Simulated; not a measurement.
**V_O in SrO (Fm-3m), charge −1**

Wanted: the geometry of V_O at charge −1 in SrO (Fm-3m), and the states that it brings. We take a cell of 36 host atoms with 1 O taken out.

Program: an electronic-structure code. Level of theory: plane-wave PAW DFT, r2SCAN; relaxation and single points of a defect supercell at fixed charge in a uniform background. Results are calculated unless marked as measured.

## (1) Starting point

The cell holds 35 atoms: 18 Sr and 17 O. Its edges and angles: a = 7.298 Å, b = 10.947 Å, c = 10.947 Å, α = 60.0°, β = 60.0°, γ = 60.0°. It derives from SrO (space group Fm-3m). Nearest the centre at fractional (0.500, 0.333, 0.667): Sr9 at 2.58 Å, Sr23 at 2.58 Å, Sr11 at 2.58 Å, Sr5 at 2.58 Å, Sr21 at 2.58 Å, Sr27 at 2.58 Å, O20 at 3.65 Å, O6 at 3.65 Å. The cell carries charge −1.

Coordinates:

```xyz
35
Lattice="0.0000 5.1603 5.1603 7.7404 0.0000 7.7404 7.7404 7.7404 0.0000" Properties=species:S:1:pos:R:3 pbc="T T T"
Sr    2.5801    2.5801    2.5801
O     0.0000    0.0000    0.0000
Sr    5.1603    5.1603    2.5801
O     2.5801    2.5801    0.0000
Sr    7.7404    7.7404    2.5801
O     5.1603    5.1603    0.0000
Sr    5.1603    2.5801    5.1603
O     2.5801    0.0000    2.5801
Sr    7.7404    5.1603    5.1603
O     5.1603    2.5801    2.5801
Sr   10.3205    7.7404    5.1603
O     7.7404    5.1603    2.5801
Sr    7.7404    2.5801    7.7404
O     5.1603    0.0000    5.1603
Sr   10.3205    5.1603    7.7404
O     7.7404    2.5801    5.1603
Sr   12.9007    7.7404    7.7404
O    10.3205    5.1603    5.1603
Sr    2.5801    5.1603    5.1603
O     0.0000    2.5801    2.5801
Sr    5.1603    7.7404    5.1603
O     2.5801    5.1603    2.5801
Sr    7.7404   10.3205    5.1603
O     5.1603    7.7404    2.5801
Sr    5.1603    5.1603    7.7404
O     2.5801    2.5801    5.1603
Sr    7.7404    7.7404    7.7404
O     5.1603    5.1603    5.1603
Sr   10.3205   10.3205    7.7404
Sr    7.7404    5.1603   10.3205
O     5.1603    2.5801    7.7404
Sr   10.3205    7.7404   10.3205
O     7.7404    5.1603    7.7404
Sr   12.9007   10.3205   10.3205
O    10.3205    7.7404    7.7404
```

The host's dielectric constants go in as inputs: 3.86 for the electrons alone, 21.43 with the ions, computed on the host (DFPT, PBEsol, on the r2SCAN cell), and a cell off the functional's own equilibrium shifts the ionic part.

The cell's shortest repeat is 7.3 Å.

The run is spin-polarised, with the moment locked to 1 μB.

## (2) Relaxation, r2SCAN

Each atom starts 0.05 Å or so off its site in a random direction: a symmetric start keeps its symmetry, and would miss off-centre moves and Jahn–Teller distortions. Forces are taken at one point at (¼, ¼, ¼). The cell holds 1 electron more than the neutral one, with a uniform background that keeps it neutral on the whole. The electron count is odd, so at least one spin is unpaired; this run locks the moment at 1 μB.

qm1_M1.relax/input.yaml reads:

```yaml
crystal:
  lattice:
    - [0.0, 2.58013597, 2.58013597]
    - [2.58013597, 0.0, 2.58013597]
    - [2.58013597, 2.58013597, 0.0]
  atoms:
    - { symbol: Sr, position: [0.5, 0.5, 0.5] }
    - { symbol: O, position: [0.0, 0.0, 0.0] }
  supercell: [2, 3, 3]
  defects: [{ vacancy: 29 }]
total_charge: -1
basis:
  ecutwfc: 500
  xc_grid: 2
hamiltonian:
  xc: r2scan
  pseudopotentials: { kind: paw, paw: { folder: soft_1 } }
kpoints:
  mp_grid: { grid: [1, 1, 1], shift: [0.25, 0.25, 0.25] }
magnetization:
  spin_polarized: true
  initial_magnetization: 1
  spin_locking: { lock_magnetization: hard }
scf:
  occupations: { method: fixed }
  max_iter: 60
output:
  forces: true
  charged_corrections: { epsilon: 3.86, static_epsilon: 21.43 }
relax:
  f_tol: 0.02
  max_steps: 80
  random_displacement: { amplitude: 0.05, seed: 5267 }
checkpoint:
  write: "../qm1_M1.relax.run"
  compress: false
  write_wavefunctions: true
  write_every: 100000
```

On the command line:

```bash
dft run input.yaml --threads 4 --pin off --max-ram 7536MiB --backend cpu --events-out ev --progress --plain --runs-dir out
```

Numbers of over 12 decimals in the logs are rounded to 6 here.

The log of the run:

```text
[... repeated set-up lines and file paths are left out, and long positions are rounded to six places ...]
Warning: This run holds its total moment fixed (magnetization.spin_locking.lock_magnetization: hard) and mixes its density by anderson or broyden (scf.mixing.algorithm, typed or taken by auto). [...]
Engine: dft, aarch64-unknown-linux-gnu
Pseudopotentials: kind: paw
Pseudopotential: Sr, paw, valence charge 10, recommended cutoff 500 eV (meta_gga), soft_1/Sr.paw
Pseudopotential: O, paw, valence charge 6, recommended cutoff 500 eV (meta_gga), soft_1/O.paw
Functional definition: r2SCAN
  parameter k0 = 0.174
  parameter k1 = 0.065
  parameter a1 = 4.9479
  exchange = r2scan_x(k0 = k0, k1 = k1, a1 = a1)
  correlation = r2scan_c
Crystal: 35 atoms, lattice volume = 618.344 Å³
Basis set: ecut = 500 eV, 15681 PW (Γ), exchange–correlation on 108×160×160 points (8 copies of the dense FFT grid, shifted against one another)
Bands: 177, of which v1, the nominal top of the filled ones, is band 142 counted from 1 (141 counted from 0)
Symmetry: 1 space group operations
k-points: 1
Non-local potential: Sr, projectors of the file, l = 0: 3, l = 1: 2, l = 2: 2
Non-local potential: O, projectors of the file, l = 0: 2, l = 1: 2, l = 2: 1
PAW form: soft (Blöchl's): semilocal exchange-correlation on the pseudo side does not see the compensation charge
PAW frozen core: Sr, regenerated for the run's functional (the file was generated under x = pbe(κ = 0.804, μ = 0.219515), c = pbe(β = 0.066725))
PAW frozen core: O, regenerated for the run's functional (the file was generated under x = pbe(κ = 0.804, μ = 0.219515), c = pbe(β = 0.066725))
PAW one-centre angular grid: Sr, 302 points (default); XC on 160 Gauss nodes
PAW one-centre angular grid: O, 302 points (default); XC on 160 Gauss nodes
Initial density: superposition of atomic densities (chi_scale 0.1, normalization cell, long waves kept (reshape's long-wave potential 0.34 eV rms))
Starting moments: Σ|m| = 1 μB on 35 of 35 sites
Initial wavefunctions: pseudopotential atomic-orbital guess
Functional: x = r2scan, c = r2scan; τ floored in thin density (d = 2e-4 eV/Å³)
SCF iter   1: F=—  HF=-73706.134706 eV  |F-HF|=—  |Δ(HF+E_count)|=         —  Δρ=4.48e-2 (↑4.48e-2 ↓4.34e-2)  dr2=4.73e1  dr2_τ=3.62e-1  dr2_m=2.45e-2  M=1.000 μB ∫|m|=1.019 μB  β_m=1.20  ethr=3.10e-3  ⟨swp⟩=7.0  Hψ=1690  notcnv=0  defer=58
preconditioner: auto → Resta (q_TF=auto, 2.395 Å⁻¹)  ε∞=3.3  [insulator: Δε(μ)=0.213 eV  Ē_g=15.502 eV  n_scr=132 (ndim 8)  ℏωp=23.5 eV  f_vac=0.000  ε∞_Penn≈3.3]
spin=Collinear: Resta preconditioning applied to the charge; magnetization (m = ρ↑ − ρ↓) channel mixes plain (no charge-response kernel on spin).
SCF iter   2: F=—  HF=-73701.074299 eV  |F-HF|=—  |Δ(HF+E_count)|=    5.06e0  Δρ=1.48e-2 (↑1.48e-2 ↓1.48e-2)  dr2=7.66e0  dr2_τ=1.71e-1  dr2_m=1.79e-3  M=1.000 μB ∫|m|=1.101 μB  β_m=1.20  ethr=3.10e-3  ⟨swp⟩=4.5  Hψ=769  notcnv=0  defer=62  κ⁻¹=1.0e0(r=1)
SCF iter   3: F=—  HF=-73701.129930 eV  |F-HF|=—  |Δ(HF+E_count)|=   5.56e-2  Δρ=9.58e-3 (↑9.53e-3 ↓9.58e-3)  dr2=3.32e0  dr2_τ=2.18e-2  dr2_m=4.25e-4  M=1.000 μB ∫|m|=1.131 μB  β_m=1.20  ethr=2.71e-3  ⟨swp⟩=3.0  Hψ=401  notcnv=0  defer=62  κ⁻¹=2.8e-2(r=2)
SCF iter   4: F=—  HF=-73702.018079 eV  |F-HF|=—  |Δ(HF+E_count)|=   8.88e-1  Δρ=4.17e-3 (↑4.17e-3 ↓3.98e-3)  dr2=5.29e-1  dr2_τ=3.71e-3  dr2_m=3.49e-3  M=1.000 μB ∫|m|=1.171 μB  β_m=1.20  ethr=1.17e-3  ⟨swp⟩=4.0  Hψ=661  notcnv=0  defer=66  κ⁻¹=7.1e-3(r=3)
SCF iter   5: F=—  HF=-73702.116892 eV  |F-HF|=—  |Δ(HF+E_count)|=   9.88e-2  Δρ=2.83e-3 (↑2.83e-3 ↓2.64e-3)  dr2=2.91e-1  dr2_τ=1.67e-3  dr2_m=6.96e-4  M=1.000 μB ∫|m|=1.172 μB  β_m=1.20  ethr=1.87e-4  ⟨swp⟩=3.0  Hψ=391  notcnv=0  defer=67  κ⁻¹=7.6e-4(r=4)
SCF iter   6: F=—  HF=-73702.120158 eV  |F-HF|=—  |Δ(HF+E_count)|=   3.27e-3  Δρ=1.33e-3 (↑1.12e-3 ↓1.33e-3)  dr2=3.33e-2  dr2_τ=6.33e-4  dr2_m=1.78e-3  M=1.000 μB ∫|m|=1.164 μB  β_m=1.20  ethr=1.03e-4  ⟨swp⟩=5.5  Hψ=538  notcnv=0  defer=67  κ⁻¹=3.4e-4(r=5)
SCF iter   7: F=—  HF=-73702.145454 eV  |F-HF|=—  |Δ(HF+E_count)|=   2.53e-2  Δρ=6.42e-4 (↑6.42e-4 ↓6.33e-4)  dr2=1.70e-2  dr2_τ=1.21e-4  dr2_m=3.89e-4  M=1.000 μB ∫|m|=1.153 μB  β_m=1.20  ethr=1.18e-5  ⟨swp⟩=4.5  Hψ=615  notcnv=0  defer=67  κ⁻¹=1.0e-4(r=6)
SCF iter   8: F=—  HF=-73702.146664 eV  |F-HF|=—  |Δ(HF+E_count)|=   1.21e-3  Δρ=4.55e-4 (↑4.34e-4 ↓4.55e-4)  dr2=4.99e-3  dr2_τ=5.83e-5  dr2_m=5.85e-5  M=1.000 μB ∫|m|=1.154 μB  β_m=1.20  ethr=6.00e-6  ⟨swp⟩=4.5  Hψ=525  notcnv=0  defer=67  κ⁻¹=4.8e-5(r=7)
SCF iter   9: F=—  HF=-73702.149608 eV  |F-HF|=—  |Δ(HF+E_count)|=   2.94e-3  Δρ=1.76e-4 (↑1.76e-4 ↓1.55e-4)  dr2=6.66e-4  dr2_τ=9.03e-6  dr2_m=1.99e-5  M=1.000 μB ∫|m|=1.154 μB  β_m=1.20  ethr=1.76e-6  ⟨swp⟩=4.0  Hψ=555  notcnv=0  defer=67  κ⁻¹=7.9e-6(r=8)
SCF iter  10: F=—  HF=-73702.150009 eV  |F-HF|=—  |Δ(HF+E_count)|=   4.01e-4  Δρ=9.02e-5 (↑9.02e-5 ↓7.70e-5)  dr2=1.93e-4  dr2_τ=2.21e-6  dr2_m=3.04e-6  M=1.000 μB ∫|m|=1.152 μB  β_m=1.20  ethr=2.35e-7  ⟨swp⟩=3.0  Hψ=543  notcnv=0  defer=67  κ⁻¹=1.8e-5(r=8)
SCF iter  11: F=—  HF=-73702.150077 eV  |F-HF|=—  |Δ(HF+E_count)|=   6.86e-5  Δρ=4.68e-5 (↑4.68e-5 ↓4.17e-5)  dr2=4.33e-5  dr2_τ=6.04e-7  dr2_m=1.11e-6  M=1.000 μB ∫|m|=1.151 μB  β_m=1.20  ethr=6.81e-8  ⟨swp⟩=3.0  Hψ=513  notcnv=0  defer=67  κ⁻¹=8.7e-6(r=8)
SCF iter  12: F=—  HF=-73702.150095 eV  |F-HF|=—  |Δ(HF+E_count)|=   1.73e-5  Δρ=2.13e-5 (↑2.13e-5 ↓1.85e-5)  dr2=9.44e-6  dr2_τ=1.07e-7  dr2_m=1.57e-7  M=1.000 μB ∫|m|=1.150 μB  β_m=1.20  ethr=3.53e-9  ⟨swp⟩=3.0  Hψ=1320  notcnv=0  κ⁻¹=1.1e-5(r=8)
SCF iter  13: F=—  HF=-73702.150097 eV  |F-HF|=—  |Δ(HF+E_count)|=   2.12e-6  Δρ=1.25e-5 (↑1.25e-5 ↓1.04e-5)  dr2=3.89e-6  dr2_τ=3.54e-8  dr2_m=8.03e-8  M=1.000 μB ∫|m|=1.150 μB  β_m=1.20  ethr=3.34e-9  ⟨swp⟩=4.5  Hψ=933  notcnv=0  κ⁻¹=4.2e-6(r=8)
SCF iter  14: F=-73702.150098 eV  HF=-73702.150098 eV  |F-HF|=1.24e-7  |Δ(HF+E_count)|=   1.31e-6  Δρ=3.86e-6 (↑3.68e-6 ↓3.86e-6)  dr2=2.95e-7  dr2_τ=4.31e-9  dr2_m=1.46e-8  M=1.000 μB ∫|m|=1.150 μB  ethr=1.37e-9  ⟨swp⟩=5.5  Hψ=935  notcnv=0
SCF 1 converged in 14 iterations: F = -73702.150098 eV  dr2 = 2.95e-7
  greatest PAW one-centre occupation: 0.989 electrons in one spin orbital (limit 2), on the Sr atom at site 22 (counted from 0), in its partial waves of l = 0
relax step   1: F+E_penalty+E_count = -73702.15009800 eV  Δ(F+E_penalty+E_count) = +0.000e0 eV  max|allowed force component| = 1.152e0 eV/Å  Δτ_max = 0.0000 Å  (14 SCF iters, dr2 threshold 1.00e-5 eV, accepted)
[... the SCF cycles and remarks between the steps are left out from here to the last step ...]
[...]
iter 1 solved again at ethr=2.07e-12 eV; its pass at ethr=3.10e-3 eV (dr2=5.85e-9 eV) is discarded
SCF iter   1: F=—  HF=-73702.651849 eV  |F-HF|=—  |Δ(HF+E_count)|=         —  Δρ=6.50e-7 (↑6.50e-7 ↓6.38e-7)  dr2=5.76e-9  dr2_τ=1.48e-10  dr2_m=6.14e-11  M=1.000 μB ∫|m|=1.159 μB  β_m=1.20  ethr=2.07e-12  ⟨swp⟩=2.0  Hψ=1214  notcnv=0
SCF iter   2: F=-73702.651849 eV  HF=-73702.651849 eV  |F-HF|=9.75e-10  |Δ(HF+E_count)|=   1.41e-9  Δρ=4.70e-7 (↑4.70e-7 ↓4.68e-7)  dr2=3.42e-9  dr2_τ=7.08e-11  dr2_m=4.81e-12  M=1.000 μB ∫|m|=1.159 μB  ethr=2.04e-12  ⟨swp⟩=3.0  Hψ=611  notcnv=0
SCF 6 converged in 2 iterations: F = -73702.651849 eV  dr2 = 3.42e-9
NSCF: frozen V_eff on 1 k-points
the band table was solved once a step of the walk had ended and its energy, with any forces and stress, was formed, with the checks that follow a solve (1420 applications of the Hamiltonian). They found nothing against the state; [...]
SCF converged after 2 iterations
Stability not checked: this state was not tested for a lower state beside it, because the mixer in use, unlike msr1, does not test its closes by its own steps (another_mixer; see scf.mixing.algorithm and scf.lower_state_search)
Magnetization: 1.0000 μB (142.0000 up, 141.0000 down)
Absolute magnetization: 1.1533 μB (∫|ρ↑−ρ↓|, with the PAW one-centre terms)
Spin contamination: 0.0027 ħ² per cell (⟨S²⟩ above its minimum at these occupations)
Per-site moments (μB) at R_I (Å): [(0.011233, 1.057045), (-0.00195468, 1.042540), (0.011806, 1.053686), [... 32 left out ...]
Free energy (F): -73702.651849 eV
Harris-Foulkes:  -73702.651849 eV  (|F-HF|=9.75e-10)
Internal energy: -73702.651849 eV  (E = F + TS)
E sigma→0 (E₀):  -73702.651849 eV
Fermi energy:    11.785884 (↑ 11.785884, ↓ 10.502998) eV
--- Per-component energies (eV) ---
  E_band       = -1315.484747
  E_kinetic    = 7149.527250
  E_local      = -16120.671586  (includes V_loc(G=0)·N_el)
  E_nonlocal   = 5067.208717
  E_hartree    = 4361.910148
  E_xc         = -4221.734559
  E_vxc        = -4871.919308  (∫ρ·V_xc dr)
  E_paw        = -51609.926190  (= ΣΔE_a)
  E_vpaw       = -1541.309261  (= ΣTr[D̂ρ^β])
  E_aug_tail   = 0.004744  (compensation charges beyond the density's cutoff)
  E_vtau       = 277.854006  (kinetic-family band-sum trace: ∫τ·v_τ [+ j·A + Jᵃ·Aᵃ] dr)
  E_ewald      = -18325.798723
  E_core_change = -3.171651  (= ΣΔE_core)
  E_smearing   = -0.000000  (= −TS)
  E_closure    = 0.000000  (closes the sum)
  E_deformation_potential = -18.421960  (in the stress; not in F)
  Σ components = -73702.651849   (vs F -73702.651849, Δ=0.00e0)
--- Forces (eV/Å), atoms counted from 1 ---
  atom   1  Sr     0.00263394     0.00133537    -0.00218692
  atom   2  O     -0.00035889     0.00015314    -0.00018988
  atom   3  Sr    -0.00271510     0.00125819     0.00104042
  atom   4  O      0.00028242     0.00064041     0.00105679
  atom   5  Sr     0.00033000     0.00070770    -0.00007847
  atom   6  O      0.00061235     0.00056878    -0.00101353
  atom   7  Sr     0.00059419    -0.00058125    -0.00011361
  atom   8  O     -0.00074437     0.00167659    -0.00136303
  atom   9  Sr     0.00003147     0.00124265    -0.00027584
  atom  10  O      0.00136470    -0.00017510     0.00076618
  atom  11  Sr     0.00177386    -0.00134035    -0.00132094
  atom  12  O     -0.00060713     0.00036567    -0.00092593
  atom  13  Sr     0.00002085     0.00171285     0.00061918
  atom  14  O     -0.00018269     0.00022853    -0.00094879
  atom  15  Sr     0.00413266    -0.00198361     0.00118491
  atom  16  O     -0.00056204     0.00015210    -0.00188467
  atom  17  Sr    -0.00198833    -0.00055668     0.00061703
  atom  18  O     -0.00082329    -0.00038471     0.00201597
  atom  19  Sr     0.00170733     0.00049527     0.00188230
  atom  20  O     -0.00086609     0.00046745    -0.00175245
  atom  21  Sr    -0.00260854     0.00062756     0.00070332
  atom  22  O     -0.00193103     0.00045839    -0.00166781
  atom  23  Sr     0.00162142    -0.00018358    -0.00051685
  atom  24  O      0.00069171     0.00087946    -0.00122938
  atom  25  Sr    -0.00297476    -0.00144793     0.00118263
  atom  26  O     -0.00163956    -0.00153336     0.00059299
  atom  27  Sr     0.00043349     0.00035963     0.00015502
  atom  28  O      0.00101240    -0.00035973     0.00055870
  atom  29  Sr     0.00208890    -0.00007549     0.00070781
  atom  30  Sr     0.00052078    -0.00208590    -0.00020023
  atom  31  O      0.00141635     0.00122650     0.00140281
  atom  32  Sr     0.00210450    -0.00057463    -0.00038415
  atom  33  O     -0.00041433    -0.00007268     0.00013398
  atom  34  Sr    -0.00312443     0.00022807    -0.00133470
  atom  35  O     -0.00007941    -0.00086844    -0.00135921
  max |Σ_I F_I| component: 4.13e-3 eV/Å
--- Charged-cell corrections in eV (Makov–Payne, q = -1.000 e, ε = 21.430) ---
  F (periodic)     = -73702.651849  (uncorrected; the corrections below are reported, never added to it)
  E_corr1          = +0.110590  (monopole, q²α_M/2εL)
  F Makov-Payne    = -73702.541259  (F + E_corr1; no measured alignment; for a localised charge, not one spread in a band: unchecked)
  no potential alignment in this run, which stands beside a crystal: run the host's input off dft write-host-input, and read the two finished runs by dft place-levels (neither reads a slab, a wire or a sheet, whose cell leaves a vacuum)
--- Band table (eV) ---
  k-point 0 ↑: bands = ["-25.9892", "-25.9396", "-25.9156", "-25.8966", [... 169 left out ...] "15.2173", "15.2953", "15.4986", "15.5301"]
  k-point 0 ↓: bands = ["-25.9726", "-25.9231", "-25.8988", "-25.8793", [... 169 left out ...] "15.2780", "15.3290", "15.5271", "15.5875"]
--- Relaxed structure (5 steps of the walk, 5 accepted, 0 SCFs on fresh bases) ---
  F+E_penalty+E_count = -73702.65184935 eV   max|allowed force component| = 4.081e-3 eV/Å
  atoms:
    - { symbol: Sr, position: [0.251978, 0.166804, 0.164407] }
    - { symbol: O, position: [-0.000168, -0.002216, 0.002028] }
    - { symbol: Sr, position: [0.246161, 0.168595, 0.501228] }
    - { symbol: O, position: [0.001723, -0.000891, 0.331775] }
    - { symbol: Sr, position: [0.242853, 0.162301, 0.837788] }
    - { symbol: O, position: [0.002528, -0.001603, 0.665986] }
    - { symbol: Sr, position: [0.251628, 0.500299, 0.164499] }
    - { symbol: O, position: [-0.002860, 0.333858, 0.001387] }
    - { symbol: Sr, position: [0.242848, 0.505179, 0.494914] }
    - { symbol: O, position: [0.002557, 0.333356, 0.331000] }
    - { symbol: Sr, position: [0.243481, 0.505229, 0.837873] }
    - { symbol: O, position: [-0.000140, 0.333631, 0.666197] }
    - { symbol: Sr, position: [0.250734, 0.833782, 0.166398] }
    - { symbol: O, position: [-0.002042, 0.668059, 0.000661] }
    - { symbol: Sr, position: [0.251998, 0.831764, 0.499433] }
    - { symbol: O, position: [-0.000138, 0.669384, 0.330434] }
    - { symbol: Sr, position: [0.251573, 0.831859, 0.832988] }
    - { symbol: O, position: [-0.002924, 0.668774, 0.666495] }
    - { symbol: Sr, position: [0.748092, 0.166794, 0.167964] }
    - { symbol: O, position: [0.499848, 0.000405, -0.000569] }
    - { symbol: Sr, position: [0.756205, 0.161938, 0.494575] }
    - { symbol: O, position: [0.498218, 0.000893, 0.333516] }
    - { symbol: Sr, position: [0.756850, 0.161977, 0.837507] }
    - { symbol: O, position: [0.499347, -0.001563, 0.667496] }
    - { symbol: Sr, position: [0.747696, 0.500385, 0.168024] }
    - { symbol: O, position: [0.500337, 0.332271, 0.001438] }
    - { symbol: Sr, position: [0.756815, 0.504870, 0.494634] }
    - { symbol: O, position: [0.499413, 0.334857, 0.331051] }
    - { symbol: Sr, position: [0.753448, 0.498574, 0.831245] }
    - { symbol: Sr, position: [0.748960, 0.833372, 0.166061] }
    - { symbol: O, position: [0.501375, 0.666294, -0.001043] }
    - { symbol: Sr, position: [0.748123, 0.835291, 0.499481] }
    - { symbol: O, position: [0.499830, 0.666821, 0.333007] }
    - { symbol: Sr, position: [0.747696, 0.835387, 0.833035] }
    - { symbol: O, position: [0.500336, 0.668745, 0.664925] }
```

Run time: 3.6 min. Hardware: 4 threads of Arm Neoverse N1, shared host; peak memory 2 GiB.

Relaxation path:

```csv
step,energy less that of the first step (eV),largest force component (eV/Å)
1,0.0000,1.1523
2,-0.3224,0.9173
3,-0.4986,0.0659
4,-0.5008,0.0368
5,-0.5018,0.0041
```

The atoms that moved most (Å, from the sites as typed, ahead of the random displacement, the mean shift of all atoms taken out):

```csv
atom,dx,dy,dz,length
Sr21,-0.077,-0.006,-0.006,0.078
Sr11,0.077,0.006,0.006,0.078
Sr9,0.002,-0.072,0.002,0.072
Sr23,-0.003,0.072,-0.002,0.072
Sr5,0.002,0.002,-0.072,0.072
Sr27,-0.002,-0.002,0.072,0.072
Sr3,0.026,-0.006,-0.006,0.027
O2,0.000,0.019,-0.019,0.027
```

Final coordinates:

```xyz
35
Lattice="0.0000 5.1603 5.1603 7.7404 0.0000 7.7404 7.7404 7.7404 0.0000" Properties=species:S:1:pos:R:3 pbc="T T T"
Sr    2.5637    2.5729    2.5914
O    -0.0015    0.0148   -0.0180
Sr    5.1847    5.1500    2.5753
O     2.5612    2.5770    0.0020
Sr    7.7411    7.7380    2.5095
O     5.1426    5.1680    0.0006
Sr    5.1458    2.5718    5.1710
O     2.5949   -0.0040    2.5694
Sr    7.7411    5.0840    5.1635
O     5.1424    2.5753    2.5935
Sr   10.3962    7.7419    5.1671
O     7.7391    5.1559    2.5817
Sr    7.7418    2.5818    7.7477
O     5.1762   -0.0054    5.1605
Sr   10.3040    5.1662    7.7386
O     7.7390    2.5570    5.1806
Sr   12.8866    7.7459    7.7371
O    10.3355    5.1438    5.1615
Sr    2.5912    5.1605    5.1514
O    -0.0013    2.5749    2.5825
Sr    5.0817    7.7304    5.1557
O     2.5885    5.1525    2.5779
Sr    7.7364   10.3882    5.1593
O     5.1546    7.7435    2.5647
Sr    5.1738    5.1589    7.7315
O     2.5830    2.5930    5.1538
Sr    7.7366    7.7340    7.8133
O     5.1544    5.1396    5.1690
Sr   10.2933   10.3222    7.7472
Sr    7.7360    5.1502   10.3155
O     5.1493    2.5792    7.7446
Sr   10.3317    7.7267   10.3260
O     7.7391    5.1569    7.7407
Sr   12.9143   10.3063   10.3246
O    10.3232    7.7287    7.7582
```

The largest force component ends at 0.0041 eV/Å, within the tolerance of 0.02 eV/Å. The energy fell by 0.50 eV, counted from the randomly displaced start.

Neighbours of the ideal centre at the end:

```csv
atom,distance (Å)
Sr23,2.648
Sr5,2.651
Sr27,2.653
Sr11,2.656
Sr9,2.656
Sr21,2.659
O20,3.644
O12,3.647
O33,3.651
O26,3.660
O35,3.663
O24,3.664
O6,3.667
O8,3.667
O28,3.668
O10,3.671
```

(Part 1 of 2 ends here.)

[Logs are printed without paths, hosts, clocks, repeated set-up lines and the standing remarks that a program may print on its own settings, such as how far it seeks lower states.]

[Hosts, paths, dates, database ids (printed as entryN), source tags and the programs' standing remarks are cut or masked in the printed files.]

[A defect's name tells the site on which it was built; relaxed atoms can leave that site.]

[For some hosts the program warned that the k-mesh of the response run may be too coarse for force constants and the static dielectric constant; such warnings are not shown here.]
